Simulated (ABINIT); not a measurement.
# Beyond one shot: BAs (F-43m), part 2 of 3

Aim: iterate the self-energy on BAs (F-43m) and follow the gap from cycle to cycle.

ABINIT 10.8.3; LDA and many-body steps on it, plane waves. Known limits of the many-body steps: not at the basis limit; no spin-orbit coupling; coarse k mesh.

So far. Step 4 (G0W0): The gap on the mesh goes from 1.35 eV to 1.85 eV, a correction of +0.50 eV. Step 5 (QSGW, cycle 1): Against G0W0 in ABINIT (4×4×4 mesh, 33 bands, screening to 108.8 eV, Godby-Needs plasmon pole), the gap moves by +0.089 eV.

## (6) Screening, 4×4×4 mesh, 33 bands, screening to 108.8 eV

This step: RPA screening on LDA, plane waves, norm-conserving pseudopotentials.

run.abi reads:

```
acell 3*1.0 Angstrom
rprim 
  -0.000000000000 2.388500000000 2.388500000000
  2.388500000000 -0.000000000000 2.388500000000
  2.388500000000 2.388500000000 -0.000000000000
ntypat 2
znucl 5 33
natom 2
typat 1 2
xred 
  0.000000000000 0.000000000000 0.000000000000
  0.250000000000 0.250000000000 0.250000000000
pp_dirpath "pseudos"
pseudos "B.upf, As.upf"
ecut 44
ngkpt 4 4 4
nshiftk 1
shiftk 0 0 0
kptopt 1
chksymbreak 0
istwfk *1
occopt 1
irdwfk 1
optdriver 3
nband 33
ecuteps 4
inclvkb 2
awtr 1
symchi 1
gwcalctyp 28
mbpt_sciss 1.050 eV
nqptdm 1
qptdm 
  0 0 0
indata_prefix "in"
outdata_prefix "out"
tmpdata_prefix "tmp"
```

Run with:

```console
> OMP_NUM_THREADS=1 mpirun -n 4 abinit run.abi > log
```

The program printed:

```text
.Version 10.8.3 of ABINIT. v10.8.2 released Aug 2026.

 Symmetries : space group F-4 3 m (#216); Bravais cF (face-center cubic)
[... echo of the input left out ...]
== DATASET  1 ==================================================================
-   mpi_nproc: 4, omp_nthreads: 1 (-1 if OMP is not activated)

--- !DatasetInfo
iteration_state: {dtset: 1, }
dimensions: {natom: 2, nkpt: 8, mband: 33, nsppol: 1, nspinor: 1, nspden: 1, mpw: 2637, }
cutoff_energies: {ecut:  44.0, pawecutdg:  -1.0, }
electrons: {nelect:   2.60000000E+01, charge:   0.00000000E+00, occopt:   1.00000000E+00, tsmear:   1.00000000E-02, }

 SCREENING: Calculation of the susceptibility and dielectric matrices

 Based on a program developped by R.W. Godby, V. Olevano, G. Onida, and L. Reining.
 Incorporated in ABINIT by V. Olevano, G.-M. Rignanese, and M. Torrent.
.Using double precision arithmetic ; gwpc =  8

[... cell and pseudopotentials left out ...]
--------------------------------------------------------------------------------

 ==== K-mesh for the wavefunctions ====
 Number of points in the irreducible wedge :     8
[... list of points left out ...]
 Together with 24 symmetry operations and time-reversal symmetry
 yields    64 points in the full Brillouin Zone.

 ==== Q-mesh for the screening function ====
 Number of points in the irreducible wedge :     8
[... list of points left out ...]
 Together with 24 symmetry operations and time-reversal symmetry
 yields    64 points in the full Brillouin Zone.

 setmesh: FFT mesh size selected  =    25x   25x   25
          total number of points  =        15625

 vcoul_init : cutoff-mode = AUXILIARY_FUNCTION
 q-points for optical limit:   1
     1)      0.000010    0.000020    0.000030

 Dielectric matrix will be calculated only for some
 selected q points provided by the user through the input variables
 nqptdm and qptdm

- screening: taking advantage of time-reversal symmetry
- Maximum band index for partially occupied states nbvw = 13
- Remaining bands to be divided among processors   nbcw = 20
- Number of bands treated by each node ~5

 rdqps: reading QP wavefunctions of the previous step
        looking for file in_QPS
 file not found, 1st iteration initialized with KS eigenelements

 screening : performing a first self-consistency
 update of the energies in W by a scissor operator
 applying a scissor operator of [eV] :   1.050

 Number of electrons calculated from density =   26.0000; Expected =   26.0000
 average of density, n =  0.141374
 r_s =    1.1908
 omega_plasma =   36.2695 [eV]

 calculating chi0 at frequencies [eV] :
  1    0.000000E+00    0.000000E+00
  2    0.000000E+00    3.626946E+01

--------------------------------------------------------------------------------
  q-point number  1        q = ( 0.000000, 0.000000, 0.000000) [r.l.u.]
--------------------------------------------------------------------------------
[... chi0 elements left out ...]
 For q-point:  0.000010 0.000020 0.000030
  dielectric constant =  11.9769
  dielectric constant without local fields =  12.9749

  Average fulfillment of the sum rule on Im[epsilon] for q-point    1 :     22.11  [%]
[... wings left out ...]
== END DATASET(S) ==============================================================
================================================================================

 -outvars: echo values of variables after computation  --------
           etotal      0.0000000000E+00
            nband          33
             nkpt           8
          spgroup         216
 [... the other variables as echoed above ...]

 Calculation completed.
```

It took 2.4 s on 4 MPI ranks of Intel Xeon Platinum 8488C (Sapphire Rapids), shared host; peak memory 0.12 GiB.

This step gave:

```yaml
eps_infinity_with_local_fields_on_this_mesh_along_the_program_s_q_direction: 11.98
the_same_without_local_fields: 12.97
plasma_frequency: 36.27 eV
plane_waves_in_the_screening_matrix: 65
```

This screening uses the functional's bands under a rigid shift, the mean opening of the cycle before.

## (7) Screening, 4×4×4 mesh, 33 bands, screening to 108.8 eV

This step: RPA screening on LDA from quasiparticle energies and orbitals, plane waves, norm-conserving pseudopotentials.

run.abi: that of step 6 with these lines changed.

```diff
@@ -29,7 +29,13 @@
 symchi 1
+irdqps 1
 gwcalctyp 28
-mbpt_sciss 1.050 eV
-nqptdm 1
+nqptdm 7
 qptdm 
-  0 0 0
+  0.2500000000 0.0000000000 0.0000000000
+  0.5000000000 0.0000000000 0.0000000000
+  0.2500000000 0.2500000000 0.0000000000
+  0.5000000000 0.2500000000 0.0000000000
+  -0.2500000000 0.2500000000 0.0000000000
+  0.5000000000 0.5000000000 0.0000000000
+  -0.2500000000 0.5000000000 0.2500000000
 indata_prefix "in"
```

mrgscr.stdin reads:

```
2
merged
q0_SCR
out_SCR
1
```

Run with:

```console
> OMP_NUM_THREADS=1 mpirun -n 4 abinit run.abi > log; mrgscr < mrgscr.stdin
```

The program printed:

```text
.Version 10.8.3 of ABINIT. v10.8.2 released Aug 2026.

 Symmetries : space group F-4 3 m (#216); Bravais cF (face-center cubic)
[... echo of the input left out ...]
== DATASET  1 ==================================================================
-   mpi_nproc: 4, omp_nthreads: 1 (-1 if OMP is not activated)

--- !DatasetInfo
iteration_state: {dtset: 1, }
dimensions: {natom: 2, nkpt: 8, mband: 33, nsppol: 1, nspinor: 1, nspden: 1, mpw: 2637, }
cutoff_energies: {ecut:  44.0, pawecutdg:  -1.0, }
[...]
q-point number  1        q = ( 0.250000, 0.000000, 0.000000) [r.l.u.]
--------------------------------------------------------------------------------
[... chi0 elements left out ...]
  Average fulfillment of the sum rule on Im[epsilon] for q-point    2 :     34.98  [%]

--------------------------------------------------------------------------------
  q-point number  2        q = ( 0.500000, 0.000000, 0.000000) [r.l.u.]
--------------------------------------------------------------------------------
[... chi0 elements left out ...]
  Average fulfillment of the sum rule on Im[epsilon] for q-point    3 :     30.23  [%]

 [... 5 further q-points ...]
```

Run time: 3.8 s. Hardware: 4 MPI ranks; peak memory 0.45 GiB; 14 s of CPU time.

Numbers from this step:

| Quantity | Value |
| --- | --- |
| plasma frequency | 36.27 eV |
| plane waves in the screening matrix | 65 |

This screening reads the quasiparticle levels of the cycle before.

## (8) QSGW, cycle 2

The corrected levels of the last cycle go back in.

This step: QSGW on LDA, plane waves, norm-conserving pseudopotentials.

run.abi: that of step 7 with these lines changed.

```diff
@@ -23,12 +23,10 @@
 irdwfk 1
-optdriver 3
+optdriver 4
 nband 33
-ecuteps 4
-inclvkb 2
-awtr 1
-symchi 1
-irdqps 1
 gwcalctyp 28
-nqptdm 7
-qptdm 
+ecutsigx 44
+symsigma 0
+nkptgw 8
+kptgw 
+  0.0000000000 0.0000000000 0.0000000000
   0.2500000000 0.0000000000 0.0000000000
@@ -40,2 +38,16 @@
   -0.2500000000 0.5000000000 0.2500000000
+bdgw 
+  11 23
+  11 23
+  11 23
+  11 23
+  11 23
+  11 23
+  11 23
+  11 23
+ecuteps 4
+irdscr 1
+ppmodel 1
+irdqps 1
+rhoqpmix 0.3
 indata_prefix "in"
```

Run with:

```console
> OMP_NUM_THREADS=1 mpirun -n 4 abinit run.abi > log
```

The program printed:

```text
.Version 10.8.3 of ABINIT. v10.8.2 released Aug 2026.

 Symmetries : space group F-4 3 m (#216); Bravais cF (face-center cubic)
[... echo of the input left out ...]
== DATASET  1 ==================================================================
-   mpi_nproc: 4, omp_nthreads: 1 (-1 if OMP is not activated)

--- !DatasetInfo
iteration_state: {dtset: 1, }
dimensions: {natom: 2, nkpt: 8, mband: 33, nsppol: 1, nspinor: 1, nspden: 1, mpw: 2637, }
cutoff_energies: {ecut:  44.0, pawecutdg:  -1.0, }
[...]
.  kptgw no:  3; Maximum DeltaE = (   0.017   0.000) for band index: 12
[...]
.  kptgw no:  7; Maximum DeltaE = (   0.006  -0.001) for band index: 13
.  kptgw no:  8; Maximum DeltaE = (  -0.017   0.000) for band index: 13

== END DATASET(S) ==============================================================
================================================================================

 -outvars: echo values of variables after computation  --------
           etotal      0.0000000000E+00
            nband          33
             nkpt           8
          spgroup         216
 [... the other variables as echoed above ...]

 Calculation completed.
```

The job ended after 41 s (4 MPI ranks; peak memory 0.96 GiB; 2.7 min of CPU time).

Numbers from this step:

| Quantity | Value |
| --- | --- |
| quasiparticle gap on the mesh | 1.954 eV |
| gap of the density functional on the mesh | 1.346 eV |
| k of the valence top | 0, 0, 0 |
| k of the conduction bottom | 0.5, 0.5, 0 |
| least direct quasiparticle gap on the computed points | 4.382 eV |

Against the cycle before, the gap moves by +0.019 eV.

## (9) Screening, 4×4×4 mesh, 33 bands, screening to 108.8 eV

This step: RPA screening on LDA, plane waves, norm-conserving pseudopotentials.

run.abi reads:

```
acell 3*1.0 Angstrom
rprim 
  -0.000000000000 2.388500000000 2.388500000000
  2.388500000000 -0.000000000000 2.388500000000
  2.388500000000 2.388500000000 -0.000000000000
ntypat 2
znucl 5 33
natom 2
typat 1 2
xred 
  0.000000000000 0.000000000000 0.000000000000
  0.250000000000 0.250000000000 0.250000000000
pp_dirpath "pseudos"
pseudos "B.upf, As.upf"
ecut 44
ngkpt 4 4 4
nshiftk 1
shiftk 0 0 0
kptopt 1
chksymbreak 0
istwfk *1
occopt 1
irdwfk 1
optdriver 3
nband 33
ecuteps 4
inclvkb 2
awtr 1
symchi 1
gwcalctyp 28
mbpt_sciss 1.079 eV
nqptdm 1
qptdm 
  0 0 0
indata_prefix "in"
outdata_prefix "out"
tmpdata_prefix "tmp"
```

The program printed:

```text
.Version 10.8.3 of ABINIT. v10.8.2 released Aug 2026.

 Symmetries : space group F-4 3 m (#216); Bravais cF (face-center cubic)
[... echo of the input left out ...]
== DATASET  1 ==================================================================
-   mpi_nproc: 4, omp_nthreads: 1 (-1 if OMP is not activated)

--- !DatasetInfo
iteration_state: {dtset: 1, }
dimensions: {natom: 2, nkpt: 8, mband: 33, nsppol: 1, nspinor: 1, nspden: 1, mpw: 2637, }
cutoff_energies: {ecut:  44.0, pawecutdg:  -1.0, }
[...]
[... chi0 elements left out ...]
 For q-point:  0.000010 0.000020 0.000030
  dielectric constant =  11.9270
  dielectric constant without local fields =  12.9174

  Average fulfillment of the sum rule on Im[epsilon] for q-point    1 :     22.13  [%]
[... wings left out ...]
== END DATASET(S) ==============================================================
================================================================================

 -outvars: echo values of variables after computation  --------
           etotal      0.0000000000E+00
            nband          33
             nkpt           8
          spgroup         216
 [... the other variables as echoed above ...]

 Calculation completed.
```

Run time: 2.5 s. Hardware: 4 MPI ranks; peak memory 0.12 GiB.

This step gave:

* ε∞ with local fields, on this mesh, along the program's q direction: 11.93
* the same without local fields: 12.92
* plasma frequency: 36.27 eV
* plane waves in the screening matrix: 65

This screening uses the functional's bands under a rigid shift, the mean opening of the cycle before.

## (10) Screening, 4×4×4 mesh, 33 bands, screening to 108.8 eV

This step: RPA screening on LDA from quasiparticle energies and orbitals, plane waves, norm-conserving pseudopotentials.

run.abi: that of step 9 with these lines changed.

```diff
@@ -29,7 +29,13 @@
 symchi 1
+irdqps 1
 gwcalctyp 28
-mbpt_sciss 1.079 eV
-nqptdm 1
+nqptdm 7
 qptdm 
-  0 0 0
+  0.2500000000 0.0000000000 0.0000000000
+  0.5000000000 0.0000000000 0.0000000000
+  0.2500000000 0.2500000000 0.0000000000
+  0.5000000000 0.2500000000 0.0000000000
+  -0.2500000000 0.2500000000 0.0000000000
+  0.5000000000 0.5000000000 0.0000000000
+  -0.2500000000 0.5000000000 0.2500000000
 indata_prefix "in"
```

mrgscr.stdin is that of step 7.

Run with:

```console
> OMP_NUM_THREADS=1 mpirun -n 4 abinit run.abi > log; mrgscr < mrgscr.stdin
```

The program printed:

```text
.Version 10.8.3 of ABINIT. v10.8.2 released Aug 2026.

 Symmetries : space group F-4 3 m (#216); Bravais cF (face-center cubic)
[... echo of the input left out ...]
== DATASET  1 ==================================================================
-   mpi_nproc: 4, omp_nthreads: 1 (-1 if OMP is not activated)

--- !DatasetInfo
iteration_state: {dtset: 1, }
dimensions: {natom: 2, nkpt: 8, mband: 33, nsppol: 1, nspinor: 1, nspden: 1, mpw: 2637, }
cutoff_energies: {ecut:  44.0, pawecutdg:  -1.0, }
[...]
q-point number  1        q = ( 0.250000, 0.000000, 0.000000) [r.l.u.]
--------------------------------------------------------------------------------
[... chi0 elements left out ...]
  Average fulfillment of the sum rule on Im[epsilon] for q-point    2 :     35.05  [%]

--------------------------------------------------------------------------------
  q-point number  2        q = ( 0.500000, 0.000000, 0.000000) [r.l.u.]
--------------------------------------------------------------------------------
[... chi0 elements left out ...]
  Average fulfillment of the sum rule on Im[epsilon] for q-point    3 :     30.34  [%]

 [... 5 further q-points ...]
```

It took 3.8 s on 4 MPI ranks; peak memory 0.45 GiB; 14 s of CPU time.

Numbers from this step:

```
plasma frequency                    : 36.27 eV
plane waves in the screening matrix : 65
```

This screening reads the quasiparticle levels of the cycle before.

## (11) QSGW, cycle 3

This step: QSGW on LDA, plane waves, norm-conserving pseudopotentials.

run.abi: that of step 10 with these lines changed.

```diff
@@ -23,12 +23,10 @@
 irdwfk 1
-optdriver 3
+optdriver 4
 nband 33
-ecuteps 4
-inclvkb 2
-awtr 1
-symchi 1
-irdqps 1
 gwcalctyp 28
-nqptdm 7
-qptdm 
+ecutsigx 44
+symsigma 0
+nkptgw 8
+kptgw 
+  0.0000000000 0.0000000000 0.0000000000
   0.2500000000 0.0000000000 0.0000000000
@@ -40,2 +38,16 @@
   -0.2500000000 0.5000000000 0.2500000000
+bdgw 
+  11 23
+  11 23
+  11 23
+  11 23
+  11 23
+  11 23
+  11 23
+  11 23
+ecuteps 4
+irdscr 1
+ppmodel 1
+irdqps 1
+rhoqpmix 0.3
 indata_prefix "in"
```

Run with:

```console
> OMP_NUM_THREADS=1 mpirun -n 4 abinit run.abi > log
```

The program printed:

```text
.Version 10.8.3 of ABINIT. v10.8.2 released Aug 2026.

 Symmetries : space group F-4 3 m (#216); Bravais cF (face-center cubic)
[... echo of the input left out ...]
== DATASET  1 ==================================================================
-   mpi_nproc: 4, omp_nthreads: 1 (-1 if OMP is not activated)

--- !DatasetInfo
iteration_state: {dtset: 1, }
dimensions: {natom: 2, nkpt: 8, mband: 33, nsppol: 1, nspinor: 1, nspden: 1, mpw: 2637, }
cutoff_energies: {ecut:  44.0, pawecutdg:  -1.0, }
[...]
.  kptgw no:  3; Maximum DeltaE = (   0.004  -0.002) for band index:  8
[...]
.  kptgw no:  7; Maximum DeltaE = (   0.002  -0.001) for band index: 12
.  kptgw no:  8; Maximum DeltaE = (  -0.000  -0.000) for band index: 12

== END DATASET(S) ==============================================================
================================================================================

 -outvars: echo values of variables after computation  --------
           etotal      0.0000000000E+00
            nband          33
             nkpt           8
          spgroup         216
 [... the other variables as echoed above ...]

 Calculation completed.
```

It took 41 s on 4 MPI ranks; peak memory 0.96 GiB; 2.7 min of CPU time.

Numbers from this step:

```yaml
quasiparticle_gap_on_the_mesh: 1.958 eV
gap_of_the_density_functional_on_the_mesh: 1.346 eV
k_of_the_valence_top: 0, 0, 0
k_of_the_conduction_bottom: 0.5, 0.5, 0
least_direct_quasiparticle_gap_on_the_computed_points: 4.370 eV
```

Against the cycle before, the gap moves by +0.004 eV.

## (12) Screening, 4×4×4 mesh, 33 bands, screening to 108.8 eV

This step: RPA screening on LDA, plane waves, norm-conserving pseudopotentials.

run.abi reads:

```
acell 3*1.0 Angstrom
rprim 
  -0.000000000000 2.388500000000 2.388500000000
  2.388500000000 -0.000000000000 2.388500000000
  2.388500000000 2.388500000000 -0.000000000000
ntypat 2
znucl 5 33
natom 2
typat 1 2
xred 
  0.000000000000 0.000000000000 0.000000000000
  0.250000000000 0.250000000000 0.250000000000
pp_dirpath "pseudos"
pseudos "B.upf, As.upf"
ecut 44
ngkpt 4 4 4
nshiftk 1
shiftk 0 0 0
kptopt 1
chksymbreak 0
istwfk *1
occopt 1
irdwfk 1
optdriver 3
nband 33
ecuteps 4
inclvkb 2
awtr 1
symchi 1
gwcalctyp 28
mbpt_sciss 1.093 eV
nqptdm 1
qptdm 
  0 0 0
indata_prefix "in"
outdata_prefix "out"
tmpdata_prefix "tmp"
```

The program printed:

```text
.Version 10.8.3 of ABINIT. v10.8.2 released Aug 2026.

 Symmetries : space group F-4 3 m (#216); Bravais cF (face-center cubic)
[... echo of the input left out ...]
== DATASET  1 ==================================================================
-   mpi_nproc: 4, omp_nthreads: 1 (-1 if OMP is not activated)

--- !DatasetInfo
iteration_state: {dtset: 1, }
dimensions: {natom: 2, nkpt: 8, mband: 33, nsppol: 1, nspinor: 1, nspden: 1, mpw: 2637, }
cutoff_energies: {ecut:  44.0, pawecutdg:  -1.0, }
[...]
[... chi0 elements left out ...]
 For q-point:  0.000010 0.000020 0.000030
  dielectric constant =  11.9030
  dielectric constant without local fields =  12.8899

  Average fulfillment of the sum rule on Im[epsilon] for q-point    1 :     22.14  [%]
[... wings left out ...]
== END DATASET(S) ==============================================================
================================================================================

 -outvars: echo values of variables after computation  --------
           etotal      0.0000000000E+00
            nband          33
             nkpt           8
          spgroup         216
 [... the other variables as echoed above ...]

 Calculation completed.
```

Run time: 2.4 s. Hardware: 4 MPI ranks; peak memory 0.12 GiB.

This step gave:

* ε∞ with local fields, on this mesh, along the program's q direction: 11.90
* the same without local fields: 12.89
* plasma frequency: 36.27 eV
* plane waves in the screening matrix: 65

This screening uses the functional's bands under a rigid shift, the mean opening of the cycle before.

## (13) Screening, 4×4×4 mesh, 33 bands, screening to 108.8 eV

This step: RPA screening on LDA from quasiparticle energies and orbitals, plane waves, norm-conserving pseudopotentials.

run.abi: that of step 12 with these lines changed.

```diff
@@ -29,7 +29,13 @@
 symchi 1
+irdqps 1
 gwcalctyp 28
-mbpt_sciss 1.093 eV
-nqptdm 1
+nqptdm 7
 qptdm 
-  0 0 0
+  0.2500000000 0.0000000000 0.0000000000
+  0.5000000000 0.0000000000 0.0000000000
+  0.2500000000 0.2500000000 0.0000000000
+  0.5000000000 0.2500000000 0.0000000000
+  -0.2500000000 0.2500000000 0.0000000000
+  0.5000000000 0.5000000000 0.0000000000
+  -0.2500000000 0.5000000000 0.2500000000
 indata_prefix "in"
```

mrgscr.stdin is that of step 10.

Run with:

```console
> OMP_NUM_THREADS=1 mpirun -n 4 abinit run.abi > log; mrgscr < mrgscr.stdin
```

The program printed:

```text
.Version 10.8.3 of ABINIT. v10.8.2 released Aug 2026.

 Symmetries : space group F-4 3 m (#216); Bravais cF (face-center cubic)
[... echo of the input left out ...]
== DATASET  1 ==================================================================
-   mpi_nproc: 4, omp_nthreads: 1 (-1 if OMP is not activated)

--- !DatasetInfo
iteration_state: {dtset: 1, }
dimensions: {natom: 2, nkpt: 8, mband: 33, nsppol: 1, nspinor: 1, nspden: 1, mpw: 2637, }
cutoff_energies: {ecut:  44.0, pawecutdg:  -1.0, }
[...]
q-point number  1        q = ( 0.250000, 0.000000, 0.000000) [r.l.u.]
--------------------------------------------------------------------------------
[... chi0 elements left out ...]
  Average fulfillment of the sum rule on Im[epsilon] for q-point    2 :     35.05  [%]

--------------------------------------------------------------------------------
  q-point number  2        q = ( 0.500000, 0.000000, 0.000000) [r.l.u.]
--------------------------------------------------------------------------------
[... chi0 elements left out ...]
  Average fulfillment of the sum rule on Im[epsilon] for q-point    3 :     30.33  [%]

 [... 5 further q-points ...]
```

Wall time 3.7 s (4 MPI ranks); peak memory 0.45 GiB.

This step gave:

```yaml
plasma_frequency: 36.27 eV
plane_waves_in_the_screening_matrix: 65
```

This screening reads the quasiparticle levels of the cycle before.

(Part 2 of 3 ends here.)

[Paths, hosts, dates, memory and timing lines, banners, echoed tables and standing remarks are left out of the program output.]

[Logs are printed without paths, hosts, clocks, repeated set-up lines and the standing remarks that a program may print on its own settings, such as how far it seeks lower states.]

[Runs of the session that timed out or met a known fault of the program may be left out.]

[Hosts, paths, dates, database ids (printed as entryN), source tags and the programs' standing remarks are cut or masked in the printed files.]

[G0W0 gaps are taken among the corrected bands and points alone; a level outside them can change the order at an edge.]

[Where the unnamed code stands beside ABINIT at settings called matched, ABINIT's density can come from a denser mesh and the files from another edition; pairs whose starting gaps differed by over 0.03 eV were left out, so agreement reads better than it is.]
